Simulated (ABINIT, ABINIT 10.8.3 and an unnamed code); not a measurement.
# CuCl (R3m): one GW calculation in two programs

At matched settings, how closely do two programs agree for CuCl (R3m)?

Method: LDA and many-body steps on it, plane waves, in ABINIT 10.8.3 and the unnamed code.

In doubt: a PseudoDojo file used here is known to give poor structures and forces, which bears on pressures, cells, forces and phonons.

### Step 1. Starting point

Symmetry: R3m, No. 160, trigonal system. The conventional cell has a = 3.834 Å, b = 3.834 Å, c = 9.206 Å, α = 90.00°, β = 90.00°, γ = 120.00°. Cu has 4 Cl at 2.32 to 2.38 Å nearest. Nearest to Cl lie 4 Cu at 2.32 to 2.38 Å. Farther neighbours and most contacts between anions are not listed.

The cell and positions are those that the Materials Project relaxed with its own functionals (PBE, PBE+U or r2SCAN), kept fixed. This is not the form that CuCl usually takes at ambient conditions.

### Step 2. Empty states on the mesh, 4×4×4 mesh, 109 bands

This step: ABINIT 10.8.3; DFT, LDA, plane waves, norm-conserving pseudopotentials.

The sums over transitions need many empty states on a uniform mesh; this step solves for them.

run.abi reads:

```
acell 3*1.0 Angstrom
rprim 
  1.917158992637 1.106872260478 3.068559507900
  -1.917158992637 1.106872260478 3.068559507900
  -0.000000000000 -2.213744520957 3.068559507900
ntypat 2
znucl 29 17
natom 2
typat 1 2
xred 
  0.987294000000 0.987294000000 0.987294000000
  0.245706000000 0.245706000000 0.245706000000
pp_dirpath "pseudos"
pseudos "Cu.upf, Cl.upf"
ecut 38
ngkpt 4 4 4
nshiftk 1
shiftk 0 0 0
kptopt 1
chksymbreak 0
irdden 1
istwfk *1
nband 109
prtvol 0
optdriver 6
gwr_task "HDIAGO"
paral_kgb 0
occopt 1
indata_prefix "in"
outdata_prefix "out"
tmpdata_prefix "tmp"
```

On the command line:

```sh
> OMP_NUM_THREADS=1 mpirun -n 4 abinit run.abi > log
```

What it wrote:

```text
.Version 10.8.3 of ABINIT. v10.8.2 released Aug 2026.

 Symmetries : space group R3 m (#160); Bravais hR (rhombohedral)
[... echo of the input left out ...]
== DATASET  1 ==================================================================
-   mpi_nproc: 4, omp_nthreads: 1 (-1 if OMP is not activated)

--- !DatasetInfo
iteration_state: {dtset: 1, }
dimensions: {natom: 2, nkpt: 13, mband: 109, nsppol: 1, nspinor: 1, nspden: 1, mpw: 2970, }
cutoff_energies: {ecut:  38.0, pawecutdg:  -1.0, }
[...]
Direct band gap semiconductor
 Fundamental gap:     0.395 (eV)
   VBM:     4.199 (eV) at k: [ 0.0000E+00,  0.0000E+00,  0.0000E+00]
   CBM:     4.594 (eV) at k: [ 0.0000E+00,  0.0000E+00,  0.0000E+00]
 Direct gap:         0.395 (eV) at k: [ 0.0000E+00,  0.0000E+00,  0.0000E+00]

== END DATASET(S) ==============================================================
================================================================================

 -outvars: echo values of variables after computation  --------
           etotal      0.0000000000E+00
            nband         109
             nkpt          13
          spgroup         160
 [... the other variables as echoed above ...]

 Calculation completed.
```

Run time: 75 s. Hardware: 4 MPI ranks of Arm Neoverse V1, shared host; peak memory 2.1 GiB; 5 min of CPU time.

Numbers from this step:

| Property | Result |
| --- | --- |
| gap | 0.3953 eV |
| k of the valence top | 0, 0, 0 |
| k of the conduction bottom | 0, 0, 0 |
| least direct gap | 0.3953 eV |
| k points computed | 13 |
| lowest point of the top converged band, above the valence top | 89.1996 eV |

On this mesh the gap is 0.395 eV.

The density comes from a self-consistent run that is not shown.

### Step 3. Screening, 4×4×4 mesh, 49 bands, screening to 114.3 eV

The RPA dielectric matrix is built and inverted for each q.

This step: RPA screening on LDA, plane waves, norm-conserving pseudopotentials.

Changes to run.abi since step 2:

```diff
@@ -20,10 +20,11 @@
 chksymbreak 0
-irdden 1
 istwfk *1
-nband 109
-prtvol 0
-optdriver 6
-gwr_task "HDIAGO"
-paral_kgb 0
 occopt 1
+irdwfk 1
+optdriver 3
+nband 49
+ecuteps 4.2
+inclvkb 2
+awtr 1
+symchi 1
 indata_prefix "in"
```

What it wrote:

```text
.Version 10.8.3 of ABINIT. v10.8.2 released Aug 2026.

 Symmetries : space group R3 m (#160); Bravais hR (rhombohedral)
[... echo of the input left out ...]
== DATASET  1 ==================================================================
-   mpi_nproc: 4, omp_nthreads: 1 (-1 if OMP is not activated)

--- !DatasetInfo
iteration_state: {dtset: 1, }
dimensions: {natom: 2, nkpt: 13, mband: 49, nsppol: 1, nspinor: 1, nspden: 1, mpw: 2970, }
cutoff_energies: {ecut:  38.0, pawecutdg:  -1.0, }
electrons: {nelect:   2.60000000E+01, charge:   0.00000000E+00, occopt:   1.00000000E+00, tsmear:   1.00000000E-02, }

 SCREENING: Calculation of the susceptibility and dielectric matrices

 Based on a program developped by R.W. Godby, V. Olevano, G. Onida, and L. Reining.
 Incorporated in ABINIT by V. Olevano, G.-M. Rignanese, and M. Torrent.
.Using double precision arithmetic ; gwpc =  8

[... cell and pseudopotentials left out ...]
--------------------------------------------------------------------------------

 ==== K-mesh for the wavefunctions ====
 Number of points in the irreducible wedge :    13
[... list of points left out ...]
 Together with  6 symmetry operations and time-reversal symmetry
 yields    64 points in the full Brillouin Zone.

 ==== Q-mesh for the screening function ====
 Number of points in the irreducible wedge :    13
[... list of points left out ...]
 Together with  6 symmetry operations and time-reversal symmetry
 yields    64 points in the full Brillouin Zone.

 setmesh: FFT mesh size selected  =    27x   27x   27
          total number of points  =        19683

 vcoul_init : cutoff-mode = AUXILIARY_FUNCTION
 q-points for optical limit:   1
     1)      0.000010    0.000020    0.000030

- screening: taking advantage of time-reversal symmetry
- Maximum band index for partially occupied states nbvw = 13
- Remaining bands to be divided among processors   nbcw = 36
- Number of bands treated by each node ~9

 Number of electrons calculated from density =   26.0000; Expected =   26.0000
 average of density, n =  0.098613
 r_s =    1.3427
 omega_plasma =   30.2917 [eV]

 calculating chi0 at frequencies [eV] :
  1    0.000000E+00    0.000000E+00
  2    0.000000E+00    3.029167E+01

--------------------------------------------------------------------------------
  q-point number  1        q = ( 0.000000, 0.000000, 0.000000) [r.l.u.]
--------------------------------------------------------------------------------
[... chi0 elements left out ...]
 For q-point:  0.000010 0.000020 0.000030
  dielectric constant =  23.7879
  dielectric constant without local fields =  24.3307

  Average fulfillment of the sum rule on Im[epsilon] for q-point    1 :     30.26  [%]
[... wings left out ...]
  q-point number  2        q = ( 0.250000, 0.000000, 0.000000) [r.l.u.]
--------------------------------------------------------------------------------
[... chi0 elements left out ...]
  Average fulfillment of the sum rule on Im[epsilon] for q-point    2 :     40.41  [%]

 [... 11 further q-points ...]
```

Wall time 20 s (4 MPI ranks); peak memory 0.68 GiB.

This step gave:

* ε∞ with local fields, on this mesh, along the program's q direction: 23.79
* the same without local fields: 24.33
* plasma frequency: 30.29 eV
* plane waves in the screening matrix: 113

Local fields lower ε∞ by 2 %. On a Γ-centred mesh this coarse the value itself is usually too large, while a short band sum pulls it down.

### Step 4. ABINIT, norm-conserving, Godby-Needs plasmon pole

The self-energy is evaluated for the states that the input lists, and the levels follow from it, in one-shot runs by the linearised quasiparticle equation.

This step: G0W0 on LDA, plane waves, norm-conserving pseudopotentials.

Changes to run.abi since step 3:

```diff
@@ -23,8 +23,15 @@
 irdwfk 1
-optdriver 3
+optdriver 4
 nband 49
+gwcalctyp 0
+ecutsigx 38
+symsigma 1
+nkptgw 1
+kptgw 
+  0.0000000000 0.0000000000 0.0000000000
+bdgw 
+  12 16
 ecuteps 4.2
-inclvkb 2
-awtr 1
-symchi 1
+irdscr 1
+ppmodel 1
 indata_prefix "in"
```

What it wrote:

```text
.Version 10.8.3 of ABINIT. v10.8.2 released Aug 2026.

 Symmetries : space group R3 m (#160); Bravais hR (rhombohedral)
[... echo of the input left out ...]
== DATASET  1 ==================================================================
-   mpi_nproc: 4, omp_nthreads: 1 (-1 if OMP is not activated)

--- !DatasetInfo
iteration_state: {dtset: 1, }
dimensions: {natom: 2, nkpt: 13, mband: 49, nsppol: 1, nspinor: 1, nspden: 1, mpw: 2970, }
cutoff_energies: {ecut:  38.0, pawecutdg:  -1.0, }
electrons: {nelect:   2.60000000E+01, charge:   0.00000000E+00, occopt:   1.00000000E+00, tsmear:   1.00000000E-02, }

 SIGMA: Calculation of the GW corrections

 Based on a program developped by R.W. Godby, V. Olevano, G. Onida, and L. Reining.
 Incorporated in ABINIT by V. Olevano, G.-M. Rignanese, and M. Torrent.
.Using double precision arithmetic ; gwpc =  8

[... cell and pseudopotentials left out ...]
--------------------------------------------------------------------------------

 ==== K-mesh for the wavefunctions ====
 Number of points in the irreducible wedge :    13
[... list of points left out ...]
 Together with  6 symmetry operations and time-reversal symmetry
 yields    64 points in the full Brillouin Zone.

 ==== Q-mesh for screening function ====
 Number of points in the irreducible wedge :    13
[... list of points left out ...]
 Together with  6 symmetry operations and time-reversal symmetry
 yields    64 points in the full Brillouin Zone.

 vcoul_init : cutoff-mode = AUXILIARY_FUNCTION
 q-points for optical limit:   1
     1)      0.000010    0.000020    0.000030
 setmesh: FFT mesh size selected  =    40x   40x   40
          total number of points  =        64000

 Number of electrons calculated from density =   26.0000; Expected =   26.0000
 average of density, n =  0.098613
 r_s =    1.3427
 omega_plasma =   30.2917 [eV]

 === KS Band Gaps ===
  >>>> For spin  1
   Minimum direct gap =   0.3953 [eV], located at k-point      :   0.0000  0.0000  0.0000
   Fundamental gap    =   0.3953 [eV], Top of valence bands at :   0.0000  0.0000  0.0000
                                       Bottom of conduction at :   0.0000  0.0000  0.0000
 SIGMA fundamental parameters:
 PLASMON POLE MODEL  1
 number of plane-waves for SigmaX                 2921
 number of plane-waves for SigmaC and W            113
 number of plane-waves for wavefunctions          2921
 number of bands                                    49
 number of independent spin polarizations            1
 number of spinorial components                      1
 number of k-points in IBZ                          13
 number of q-points in IBZ                          13
 number of symmetry operations                       6
 number of k-points in BZ                           64
 number of q-points in BZ                           64
 number of frequencies for dSigma/dE                 9
 frequency step for dSigma/dE [eV]                0.25
 number of omega for Sigma on real axis              0
 max omega for Sigma on real axis  [eV]           0.00
 zcut for avoiding poles [eV]                     0.10

 EPSILON^-1 parameters (SCR file):
 dimension of the eps^-1 matrix on file            113
 dimension of the eps^-1 matrix used               113
 number of plane-waves for wavefunctions          2921
 number of bands                                    49
 number of q-points in IBZ                          13
 number of frequencies                               2
 number of real frequencies                          1
 number of imag frequencies                          1

 matrix elements of self-energy operator (all in [eV])

 Perturbative Calculation

--- !SelfEnergy_ee
iteration_state: {dtset: 1, }
kpoint     : [   0.000,    0.000,    0.000, ]
spin       : 1
KS_gap     :    0.395
QP_gap     :    1.537
Delta_QP_KS:    1.142
data: !SigmaeeData |
     Band     E0 <VxcDFT>   SigX SigC(E0)      Z dSigC/dE  Sig(E)    E-E0       E
       12   4.199 -28.327 -35.313   6.421   0.739  -0.354 -28.745  -0.417   3.781
       13   4.199 -28.327 -35.313   6.421   0.739  -0.354 -28.745  -0.417   3.781
       14   4.594 -11.479  -6.850  -3.731   0.808  -0.238 -10.754   0.725   5.319
       15  10.662 -11.649  -6.002  -4.249   0.807  -0.239 -10.521   1.128  11.790
       16  10.662 -11.649  -6.002  -4.249   0.807  -0.239 -10.521   1.128  11.790

== END DATASET(S) ==============================================================
================================================================================

 -outvars: echo values of variables after computation  --------
           etotal      0.0000000000E+00
            nband          49
             nkpt          13
          spgroup         160
 [... the other variables as echoed above ...]

 Calculation completed.
```

It took 3.3 s on 4 MPI ranks; peak memory 0.51 GiB.

Numbers from this step:

```yaml
g0w0_gap_on_the_points_computed: 1.538 eV
starting_gap_on_the_mesh: 0.3953 eV
k_of_the_valence_top: 0, 0, 0
k_of_the_conduction_bottom: 0, 0, 0
z_at_the_valence_top: 0.739
z_at_the_conduction_bottom: 0.808
least_direct_g0w0_gap_on_the_computed_points: 1.538 eV
```

The gap on the mesh goes from 0.40 eV to 1.54 eV, a correction of +1.14 eV.

(Part 1 of 2 ends here.)

[Paths, hosts, dates, memory and timing lines, banners, echoed tables and standing remarks are left out of the program output.]

[Logs are printed without paths, hosts, clocks, repeated set-up lines and the standing remarks that a program may print on its own settings, such as how far it seeks lower states.]

[Runs of the session that timed out or met a known fault of the program may be left out.]

[Hosts, paths, dates, database ids (printed as entryN), source tags and the programs' standing remarks are cut or masked in the printed files.]

[G0W0 gaps are taken among the corrected bands and points alone; a level outside them can change the order at an edge.]

[Where the unnamed code stands beside ABINIT at settings called matched, ABINIT's density can come from a denser mesh and the files from another edition; pairs whose starting gaps differed by over 0.03 eV were left out, so agreement reads better than it is.]
